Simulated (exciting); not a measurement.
# Sr L₃-edge absorption of Sr2SnO4, all-electron BSE, part 2 of 3

Aim: the Sr L₃ absorption edge of Sr2SnO4 with the electron–hole interaction treated explicitly, and what each term of the kernel does.

exciting sodium; X-ray absorption, core-level Bethe-Salpeter equation, exchange and statically screened direct term, Tamm-Dancoff, all-electron LAPW+lo LDA.

So far. Step 3 (A richer basis for the empty states): Against the first ground state the total energy moves by -5 meV an atom and the gap by 0.00 eV.

The database entry behind the starting cell differs from later determinations by our own check (about 0.5 % short), so it need not match the best structure at ambient conditions.

## Step 4: Screening, kernels and BSE for Sr atom 2

The absorber has 1 O at 2.51 Å, 4 O at 2.73 Å and 4 O at 2.86 Å (9-fold, site symmetry 4mm).

The input, input.xml:

```
<input>
  <title>Sr2SnO4</title>
  <structure speciespath="." autormt="false" epslat="1.0e-5">
    <crystal>
      <basevect>-3.8144121819 3.8144121819 11.8391341686</basevect>
      <basevect>3.8144121819 -3.8144121819 11.8391341686</basevect>
      <basevect>3.8144121819 3.8144121819 -11.8391341686</basevect>
    </crystal>
    <species speciesfile="Sn.xml" rmt="2.037">
      <atom coord="0.0000000000 0.0000000000 0.0000000000"/>
    </species>
    <species speciesfile="Sr.xml" rmt="2.241">
      <atom coord="0.6470000000 0.6470000000 0.0000000000"/>
      <atom coord="0.3530000000 0.3530000000 0.0000000000"/>
    </species>
    <species speciesfile="O.xml" rmt="1.477">
      <atom coord="0.5000000000 0.0000000000 0.5000000000"/>
      <atom coord="0.0000000000 0.5000000000 0.5000000000"/>
      <atom coord="0.8470000000 0.8470000000 0.0000000000"/>
      <atom coord="0.1530000000 0.1530000000 0.0000000000"/>
    </species>
  </structure>
  <groundstate do="skip" xctype="LDA_PW" ngridk="3 3 5" rgkmax="6.5" gmaxvr="14" nempty="8" swidth="0.001" maxscl="100" epsengy="1e-5"/>
  <xs xstype="BSE" ngridk="3 3 3" ngridq="3 3 3" vkloff="0.097 0.273 0.493" rgkmax="6.5" nempty="49" gqmax="3" lmaxapwwf="5" lmaxemat="3" broad="0.02536" tevout="true">
    <energywindow intv="68.958 70.575" points="439"/>
    <screening screentype="full" nempty="75"/>
    <BSE xas="true" xasspecies="2" xasatom="1" xasedge="L3" bsetype="singlet" nstlxas="1 45"/>
    <qpointset>
      <qpoint>0 0 0</qpoint>
    </qpointset>
    <plan>
      <doonly task="xsgeneigvec"/>
      <doonly task="writepmatxs"/>
      <doonly task="scrgeneigvec"/>
      <doonly task="scrwritepmat"/>
      <doonly task="screen"/>
      <doonly task="scrcoulint"/>
    </plan>
  </xs>
</input>
```

The input, input.xml for the exchange start (cutoff and plan only):

```
  gqmax="2"
  <plan>
    <doonly task="exccoulint"/>
  </plan>
```

The input, input.xml for the last start (plan only):

```
  <plan>
    <doonly task="bse"/>
  </plan>
```

Started as:

```bash
OMP_NUM_THREADS=1 mpirun -n 2 exciting
OMP_NUM_THREADS=1 mpirun -n 2 exciting
OMP_NUM_THREADS=2 exciting
```

Numbers of over 12 decimals in the logs are rounded to 6 here.

What it wrote:

```text
| EXCITING SODIUM started for task xsgeneigvec ( 301)                          =
One-shot GS runs for BSE calculations
One-shot GS runs for k+qmt/2 grids
Info(xsgeneigvec): Generating eigenvectors for Q-point      1
Info(xsgeneigvec): Generation of eigenvectors finished
| EXCITING SODIUM started for task writepmatxs ( 320)                          =
Info(writepmatxs): Momentum matrix elements finished
| EXCITING SODIUM started for task scrgeneigvec ( 401)                         =
One-shot GS runs for BSE calculations
One-shot GS runs for k+qmt/2 grids
Info(xsgeneigvec): Generating eigenvectors for Q-point      1
Using screening GS parameters.
Info(xsgeneigvec): Generation of eigenvectors finished
| EXCITING SODIUM started for task scrwritepmat ( 420)                         =
Info(writepmatxs): Momentum matrix elements finished
Info(scrwritepmat): Momentum matrix elements for screening finished
| EXCITING SODIUM started for task screen ( 430)                               =
Info(screenlauncher): Calculating screening for unshifted q-grid.
Info(screenlauncher): Number of q points:       6
Info(screenlauncher): lowest (partially)  unoccupied state:     33
Info(screenlauncher): highest (partially) occupied state  :     32
Info(screenlauncher): number of occupied states considered:   32
Info(screenlauncher): number of unoccupied states considered:   76
Info(screenlauncher): Starting loop over q-points
Info(screenlauncher): Screening for unshifted q-grid finished
Info(screenlauncher): Screening finished
| EXCITING SODIUM started for task scrcoulint ( 440)                           =
Info(scrcoulintlauncher): Setting up screened Coulomb interaction matrix W.
Info(scrcoulintlauncher): Using momentum transfer vectors from list :   1 to  1
Info(scrcoulintlauncher): Calculating screened Coulomb interaction matrix W
Info(scrcoulintlauncher): Momentum transfer list index: iqmt=  1
Info(scrcoulintlauncher): Momentum transfer: vqmtl=   0.000   0.000   0.000
Info(scrcoulintlauncher): Calculating RR block of W
Info(scrcoulint): Inspecting occupations...
Info(setranges_modxs): Number of non-reduced k-points:       27
Info(setranges_modxs): Number of states considered:       82
Info(setranges_modxs): Number of (partially) occupied states:       28
Info(setranges_modxs): Highest (partially) occupied states:       32
Info(setranges_modxs): Number of (partially) unoccupied states:       50
Info(setranges_modxs): Lowest (partially) unoccupied states:       33
Info(scrcoulint): Selecting transitions...
Info(select_transitions): Inspecting transitions in the  band interval:
  lowest occupied state:   7
  highest occupied state:  10
  lowest unoccupied state:  33
  highest unoccupied state:  77
  Opening gap with a scissor of:      0.000/H      0.000/eV
Info(select_transitions): Number of participating transitions:    4860
Info(scrcoulint): Size of file SCCLI will be about     0.182498 GB
Info(scrcoulint): Using q-grid
Info(scrcoulint): Number of reduced q-points:      6
Info(scrcoulint): Number of non-reduced q-points:     27
Info(scrcoulint): Calculating W(G1,G2,qr) fourier coefficients
Info(scrcoulint): Calculating W matrix elements
Info(scrcoulintlauncher): Screened coulomb interaction finished for iqmt=   1
| EXCITING SODIUM started for task exccoulint ( 441)                           =
Info(exccoulintlauncher): Setting up exchange interaction matrix V.
Info(exccoulintlauncher): Using momentum transfer vectors from list :   1 to  1
Info(exccoulintlauncher):Calculating exchange interaction matrix V
Info(exccoulintlauncher): Momentum transfer list index: iqmt=  1
Info(exccoulintlauncher): Momentum transfer: vqmtl=   0.000   0.000   0.000
Info(exccoulintlauncher): Calculating RR block of V
Info(exccoulint): Inspecting occupations...
Info(setranges_modxs): Number of non-reduced k-points:       27
Info(setranges_modxs): Number of states considered:       82
Info(setranges_modxs): Number of (partially) occupied states:       28
Info(setranges_modxs): Highest (partially) occupied states:       32
Info(setranges_modxs): Number of (partially) unoccupied states:       50
Info(setranges_modxs): Lowest (partially) unoccupied states:       33
Info(exccoulint): Selecting transitions...
Info(select_transitions): Inspecting transitions in the  band interval:
  lowest occupied state:   7
  highest occupied state:  10
  lowest unoccupied state:  33
  highest unoccupied state:  77
  Opening gap with a scissor of:      0.000/H      0.000/eV
Info(select_transitions): Number of participating transitions:    4860
Info(exccoulint): Size of file EXCLI will be about     0.182498 GB
Info(exccoulint): Generating plane wave matrix elements for momentum transfer iqmt=   1
  Timing (in seconds)	   :     959.415
Info(exccoulint): Generating V matrix elements
Info(exccoulint): Zeroing Coulomb potential at G+qmt index:  1
Info(exccoulintlauncher): Exchange interaction finished for iqmt=   1
| EXCITING SODIUM started for task bse ( 445)                                  =
Info(bselauncher): Init time:    1.689957
Info(bselauncher): Setting up and diagonalizing BSE Hamiltonian.
Info(bselauncher): Using momentum transfer vectors from list :   1 to  1
Info(bselauncher): Distributing qmt-points over   1 processes.
Info(bselauncher): BSE type: singlet
Info(bselauncher): Momentum transfer list index: iqmt=  1
Info(bselauncher): Momentum transfer: vqmtl=   0.000   0.000   0.000
Info(bse): Inspecting occupations...
Info(setranges_modxs): Number of non-reduced k-points:       27
Info(setranges_modxs): Number of states considered:       82
Info(setranges_modxs): Number of (partially) occupied states:       28
Info(setranges_modxs): Highest (partially) occupied states:       32
Info(setranges_modxs): Number of (partially) unoccupied states:       50
Info(setranges_modxs): Lowest (partially) unoccupied states:       33
Info(select_transitions): Inspecting transitions in the  band interval:
  lowest occupied state:   7
  highest occupied state:  10
  lowest unoccupied state:  33
  highest unoccupied state:  77
  Opening gap with a scissor of:      0.000/H      0.000/eV
Info(select_transitions): Number of participating transitions:    4860
Info(bse): Selecting transitions...
Info(bse):bsegap (eV):  1889.077202
Info(bse): Assembling BSE matrix
  RR/RA blocks of global BSE-Hamiltonian:
  Size of the Hamiltonian:    4860
  Number of k-points:      27
  Distributing matrix to   1 processes
  Local matrix shape   4860 x  4860
Info(bse): max local RAM needed for BSE matrices ~     0.351959 GB
Info(setup_bse_block): Setting up RR part of hamiltonian
Info(setup_bse_block): Singlet spin state
Info(bse): Diagonalizing RR Hamiltonian (TDA)
Info(bse): Invoking Lapack routine ZHEEVR
      4860 eigen solutions found in the interval:
         i1=       1 i2=    4860
Info(bse): Writing excition energies and oscillator strengths to text file.
Info(makespectrum_dist): Making spectrum using formula for coupling with time reversed AR basis.
Info(makespectrum_dist): Using formalism for vanishing momentum transfer.
Info(writederived): Writing quantities derived from the macroscopic dielectric function.
Info(bselauncher): Spectrum finished for iqmt=  1
Info(bselauncher): All done for BSE type singlet
```

Run time: 46 min. Hardware: 2 MPI ranks of Arm Neoverse V1, shared host.

Wall time by task: xsgeneigvec 42 s, writepmatxs 15 s, scrgeneigvec 41 s, scrwritepmat 9.8 s, screen 9.2 min, scrcoulint 18 min, exccoulint 16 min, bse 1.7 min.

The Sr L₃ spectrum of Sr atom 2 (energy from the Kohn–Sham onset, core level to the lowest empty state found on the meshes used, 1888.43 eV; the ground-state mesh sets it, and the shifted mesh has its lowest transition 0.65 eV above it; Im ε scaled to the maximum of the singlet run; cut below the end of the band set):

| E (eV) | isotropic | ε ⊥ c | ε ∥ c |
| --- | --- | --- | --- |
| -6.0 | 0.02 | 0.02 | 0.02 |
| -5.5 | 0.03 | 0.03 | 0.03 |
| -5.0 | 0.03 | 0.03 | 0.03 |
| -4.5 | 0.04 | 0.04 | 0.04 |
| -4.0 | 0.05 | 0.06 | 0.05 |
| -3.5 | 0.07 | 0.08 | 0.07 |
| -3.0 | 0.11 | 0.11 | 0.10 |
| -2.5 | 0.17 | 0.17 | 0.16 |
| -2.0 | 0.29 | 0.30 | 0.26 |
| -1.5 | 0.56 | 0.58 | 0.51 |
| -1.0 | 0.93 | 0.94 | 0.92 |
| -0.5 | 0.95 | 0.95 | 0.96 |
| 0.0 | 0.66 | 0.66 | 0.66 |
| 0.5 | 0.41 | 0.41 | 0.41 |
| 1.0 | 0.31 | 0.31 | 0.31 |
| 1.5 | 0.28 | 0.28 | 0.29 |
| 2.0 | 0.25 | 0.24 | 0.27 |
| 2.5 | 0.19 | 0.18 | 0.21 |
| 3.0 | 0.16 | 0.15 | 0.18 |
| 3.5 | 0.14 | 0.13 | 0.16 |
| 4.0 | 0.13 | 0.12 | 0.14 |
| 4.5 | 0.12 | 0.11 | 0.13 |
| 5.0 | 0.10 | 0.10 | 0.11 |
| 5.5 | 0.09 | 0.09 | 0.08 |
| 6.0 | 0.08 | 0.08 | 0.07 |
| 6.5 | 0.07 | 0.08 | 0.07 |
| 7.0 | 0.07 | 0.07 | 0.06 |
| 7.5 | 0.07 | 0.07 | 0.06 |
| 8.0 | 0.07 | 0.08 | 0.07 |
| 8.5 | 0.08 | 0.08 | 0.07 |
| 9.0 | 0.08 | 0.08 | 0.07 |
| 9.5 | 0.08 | 0.08 | 0.07 |
| 10.0 | 0.08 | 0.09 | 0.07 |
| 10.5 | 0.08 | 0.09 | 0.07 |
| 11.0 | 0.08 | 0.09 | 0.08 |
| 11.5 | 0.08 | 0.09 | 0.08 |
| 12.0 | 0.08 | 0.08 | 0.08 |
| 12.5 | 0.09 | 0.08 | 0.09 |
| 13.0 | 0.09 | 0.09 | 0.09 |
| 13.5 | 0.09 | 0.09 | 0.09 |
| 14.0 | 0.09 | 0.09 | 0.09 |
| 14.5 | 0.09 | 0.09 | 0.09 |
| 15.0 | 0.09 | 0.09 | 0.09 |
| 15.5 | 0.09 | 0.09 | 0.09 |
| 16.0 | 0.09 | 0.09 | 0.08 |
| 16.5 | 0.09 | 0.10 | 0.08 |
| 17.0 | 0.10 | 0.11 | 0.09 |
| 17.5 | 0.11 | 0.12 | 0.10 |
| 18.0 | 0.11 | 0.12 | 0.10 |
| 18.5 | 0.10 | 0.10 | 0.09 |
| 19.0 | 0.09 | 0.09 | 0.08 |
| 19.5 | 0.08 | 0.08 | 0.08 |
| 20.0 | 0.08 | 0.08 | 0.08 |
| 20.5 | 0.08 | 0.08 | 0.08 |
| 21.0 | 0.08 | 0.08 | 0.08 |

Maxima (height): -0.8 eV (1.00).

The Hamiltonian has 4860 rows. The lowest groups of eigenvalues and the brightest ones, on the scale above (the program counts from the shifted mesh's onset, 0.65 eV higher). Core spinors bring spin-forbidden partners, so dark means forbidden by spin or by symmetry, and the shifted mesh splits states that symmetry would keep together:

| energy (eV) | states within 10 meV | relative strength |
| --- | --- | --- |
| -1.104 | 2 | 0.47 |
| -1.094 | 2 | 0.17 |
| -0.882 | 4 | 1.00 |
| -0.870 | 4 | 0.23 |
| -0.511 | 4 | 0.40 |
| -0.417 | 2 | 0.54 |
| -0.405 | 2 | 0.21 |
| -0.058 | 4 | 0.26 |

## Step 5: Independent particles

input.xml, as its differences from that of step 4:

```diff
@@ -26,3 +26,3 @@
     <screening screentype="full" nempty="75"/>
-    <BSE xas="true" xasspecies="2" xasatom="1" xasedge="L3" bsetype="singlet" nstlxas="1 45"/>
+    <BSE xas="true" xasspecies="2" xasatom="1" xasedge="L3" bsetype="IP" nstlxas="1 45"/>
     <qpointset>
@@ -31,8 +31,3 @@
     <plan>
-      <doonly task="xsgeneigvec"/>
-      <doonly task="writepmatxs"/>
-      <doonly task="scrgeneigvec"/>
-      <doonly task="scrwritepmat"/>
-      <doonly task="screen"/>
-      <doonly task="scrcoulint"/>
+      <doonly task="bse"/>
     </plan>
```

Started as:

```bash
OMP_NUM_THREADS=2 exciting
```

What it wrote:

```text
| EXCITING SODIUM started for task bse ( 445)                                  =
Info(bselauncher): Init time:    1.680076
Info(bselauncher): Setting up and diagonalizing BSE Hamiltonian.
Info(bselauncher): Using momentum transfer vectors from list :   1 to  1
Info(bselauncher): Distributing qmt-points over   1 processes.
Info(bselauncher): BSE type: IP
Info(bselauncher): Momentum transfer list index: iqmt=  1
Info(bselauncher): Momentum transfer: vqmtl=   0.000   0.000   0.000
Info(bse): Inspecting occupations...
Info(setranges_modxs): Number of non-reduced k-points:       27
[...]
highest unoccupied state:  77
  Opening gap with a scissor of:      0.000/H      0.000/eV
Info(select_transitions): Number of participating transitions:    4860
Info(bse): Selecting transitions...
Info(bse):bsegap (eV):  1889.077202
Info(bse): IP requested, nothing much to do
Info(bse): Writing excition energies and oscillator strengths to text file.
Info(makespectrum_dist): Making spectrum using formula for coupling with time reversed AR basis.
Info(makespectrum_dist): Using formalism for vanishing momentum transfer.
Info(writederived): Writing quantities derived from the macroscopic dielectric function.
Info(bselauncher): Spectrum finished for iqmt=  1
Info(bselauncher): All done for BSE type IP
```

It took 3 s on 2 threads.

Maxima (height): 5.0 eV (0.47), 15.0 eV (0.13) and 19.2 eV (0.16). Against the singlet run the r.m.s. difference is 102 %. Moving the earlier curve by +5.7 eV leaves 42 %. The highest maximum lies at 5.0 eV (0.47), against -0.8 eV (1.00).

## Step 6: Exchange alone

input.xml, as its differences from that of step 5:

```diff
@@ -26,3 +26,3 @@
     <screening screentype="full" nempty="75"/>
-    <BSE xas="true" xasspecies="2" xasatom="1" xasedge="L3" bsetype="IP" nstlxas="1 45"/>
+    <BSE xas="true" xasspecies="2" xasatom="1" xasedge="L3" bsetype="RPA" nstlxas="1 45"/>
     <qpointset>
```

Started as:

```bash
OMP_NUM_THREADS=2 exciting
```

What it wrote:

```text
| EXCITING SODIUM started for task bse ( 445)                                  =
Info(bselauncher): Init time:    1.682245
Info(bselauncher): Setting up and diagonalizing BSE Hamiltonian.
Info(bselauncher): Using momentum transfer vectors from list :   1 to  1
Info(bselauncher): Distributing qmt-points over   1 processes.
Info(bselauncher): BSE type: RPA
Info(bselauncher): Momentum transfer list index: iqmt=  1
Info(bselauncher): Momentum transfer: vqmtl=   0.000   0.000   0.000
Info(bse): Inspecting occupations...
Info(setranges_modxs): Number of non-reduced k-points:       27
[...]
Info(setup_bse_block): Setting up RR part of hamiltonian
Info(setup_bse_block): Using RPA approximation
Info(bse): Diagonalizing RR Hamiltonian (TDA)
Info(bse): Invoking Lapack routine ZHEEVR
      4860 eigen solutions found in the interval:
         i1=       1 i2=    4860
Info(bse): Writing excition energies and oscillator strengths to text file.
Info(makespectrum_dist): Making spectrum using formula for coupling with time reversed AR basis.
Info(makespectrum_dist): Using formalism for vanishing momentum transfer.
Info(writederived): Writing quantities derived from the macroscopic dielectric function.
Info(bselauncher): Spectrum finished for iqmt=  1
Info(bselauncher): All done for BSE type RPA
```

The job ended after 96 s (2 threads).

Maxima (height): 5.0 eV (0.47), 15.0 eV (0.13) and 19.2 eV (0.16). The spectrum is that of the independent-particle run within 1 %.

## Step 7: Direct term alone

input.xml, as its differences from that of step 6:

```diff
@@ -26,3 +26,3 @@
     <screening screentype="full" nempty="75"/>
-    <BSE xas="true" xasspecies="2" xasatom="1" xasedge="L3" bsetype="RPA" nstlxas="1 45"/>
+    <BSE xas="true" xasspecies="2" xasatom="1" xasedge="L3" bsetype="triplet" nstlxas="1 45"/>
     <qpointset>
```

Started as:

```bash
OMP_NUM_THREADS=2 exciting
```

What it wrote:

```text
| EXCITING SODIUM started for task bse ( 445)                                  =
Info(bselauncher): Init time:    1.681483
Info(bselauncher): Setting up and diagonalizing BSE Hamiltonian.
Info(bselauncher): Using momentum transfer vectors from list :   1 to  1
Info(bselauncher): Distributing qmt-points over   1 processes.
Info(bselauncher): BSE type: triplet
Info(bselauncher): Momentum transfer list index: iqmt=  1
Info(bselauncher): Momentum transfer: vqmtl=   0.000   0.000   0.000
Info(bse): Inspecting occupations...
[...]
Info(setup_bse_block): Setting up RR part of hamiltonian
Info(setup_bse_block): Triplet spin state
Info(bse): Diagonalizing RR Hamiltonian (TDA)
Info(bse): Invoking Lapack routine ZHEEVR
      4860 eigen solutions found in the interval:
         i1=       1 i2=    4860
Info(bse): Writing excition energies and oscillator strengths to text file.
Info(makespectrum_dist): Making spectrum using formula for coupling with time reversed AR basis.
Info(makespectrum_dist): Using formalism for vanishing momentum transfer.
Info(writederived): Writing quantities derived from the macroscopic dielectric function.
Info(bselauncher): Spectrum finished for iqmt=  1
Info(bselauncher): All done for BSE type triplet
```

Run time: 2.2 min. Hardware: 2 threads.

Maxima (height): -0.8 eV (1.00). The spectrum is that of the singlet run within 1 %.

## Step 8: Broadening

Changed against the first singlet run: half width (eV) from 0.69 to 2.07.

input.xml, as its differences from that of step 7:

```diff
@@ -23,6 +23,6 @@
   <groundstate do="skip" xctype="LDA_PW" ngridk="3 3 5" rgkmax="6.5" gmaxvr="14" nempty="8" swidth="0.001" maxscl="100" epsengy="1e-5"/>
-  <xs xstype="BSE" ngridk="3 3 3" ngridq="3 3 3" vkloff="0.097 0.273 0.493" rgkmax="6.5" nempty="49" gqmax="3" lmaxapwwf="5" lmaxemat="3" broad="0.02536" tevout="true">
+  <xs xstype="BSE" ngridk="3 3 3" ngridq="3 3 3" vkloff="0.097 0.273 0.493" rgkmax="6.5" nempty="49" gqmax="3" lmaxapwwf="5" lmaxemat="3" broad="0.07607" tevout="true">
     <energywindow intv="68.958 70.575" points="439"/>
     <screening screentype="full" nempty="75"/>
-    <BSE xas="true" xasspecies="2" xasatom="1" xasedge="L3" bsetype="triplet" nstlxas="1 45"/>
+    <BSE xas="true" xasspecies="2" xasatom="1" xasedge="L3" bsetype="singlet" nstlxas="1 45"/>
     <qpointset>
```

Started as:

```bash
OMP_NUM_THREADS=2 exciting
```

What it wrote:

```text
| EXCITING SODIUM started for task bse ( 445)                                  =
Info(bselauncher): Init time:    1.734187
Info(bselauncher): Setting up and diagonalizing BSE Hamiltonian.
Info(bselauncher): Using momentum transfer vectors from list :   1 to  1
Info(bselauncher): Distributing qmt-points over   1 processes.
Info(bselauncher): BSE type: singlet
Info(bselauncher): Momentum transfer list index: iqmt=  1
Info(bselauncher): Momentum transfer: vqmtl=   0.000   0.000   0.000
Info(bse): Inspecting occupations...
[...]
Info(setup_bse_block): Setting up RR part of hamiltonian
Info(setup_bse_block): Singlet spin state
Info(bse): Diagonalizing RR Hamiltonian (TDA)
Info(bse): Invoking Lapack routine ZHEEVR
      4860 eigen solutions found in the interval:
         i1=       1 i2=    4860
Info(bse): Writing excition energies and oscillator strengths to text file.
Info(makespectrum_dist): Making spectrum using formula for coupling with time reversed AR basis.
Info(makespectrum_dist): Using formalism for vanishing momentum transfer.
Info(writederived): Writing quantities derived from the macroscopic dielectric function.
Info(bselauncher): Spectrum finished for iqmt=  1
Info(bselauncher): All done for BSE type singlet
```

The job ended after 2.2 min (2 threads).

The spectrum differs from the singlet run by 45 % r.m.s. The highest maximum lies at -0.6 eV (0.42), against -0.8 eV (1.00). Only the width of each line changes; the area stays. A table step wider than the lines misses their tops.

| E (eV) | first run | this run |
| --- | --- | --- |
| -11.0 | 0.01 | 0.02 |
| -10.0 | 0.01 | 0.02 |
| -9.0 | 0.01 | 0.03 |
| -8.0 | 0.01 | 0.04 |
| -7.0 | 0.02 | 0.05 |
| -6.0 | 0.02 | 0.06 |
| -5.0 | 0.03 | 0.08 |
| -4.0 | 0.05 | 0.12 |
| -3.0 | 0.11 | 0.19 |
| -2.0 | 0.29 | 0.30 |
| -1.0 | 0.93 | 0.41 |
| 0.0 | 0.66 | 0.40 |
| 1.0 | 0.31 | 0.32 |
| 2.0 | 0.25 | 0.25 |
| 3.0 | 0.16 | 0.19 |
| 4.0 | 0.13 | 0.15 |
| 5.0 | 0.10 | 0.13 |
| 6.0 | 0.08 | 0.11 |
| 7.0 | 0.07 | 0.09 |
| 8.0 | 0.07 | 0.09 |
| 9.0 | 0.08 | 0.09 |
| 10.0 | 0.08 | 0.09 |
| 11.0 | 0.08 | 0.09 |
| 12.0 | 0.08 | 0.09 |
| 13.0 | 0.09 | 0.09 |
| 14.0 | 0.09 | 0.09 |
| 15.0 | 0.09 | 0.09 |
| 16.0 | 0.09 | 0.09 |
| 17.0 | 0.10 | 0.09 |
| 18.0 | 0.11 | 0.09 |
| 19.0 | 0.09 | 0.08 |
| 20.0 | 0.08 | 0.08 |
| 21.0 | 0.08 | 0.07 |

[end of part 2 of 3]

[Banner, clock and machine lines of the logs are left out without a mark of their own.]

[Logs are printed without paths, hosts, clocks, repeated set-up lines and the standing remarks that a program may print on its own settings, such as how far it seeks lower states.]

[Hosts, paths, dates, database ids (printed as entryN), source tags and the programs' standing remarks are cut or masked in the printed files.]
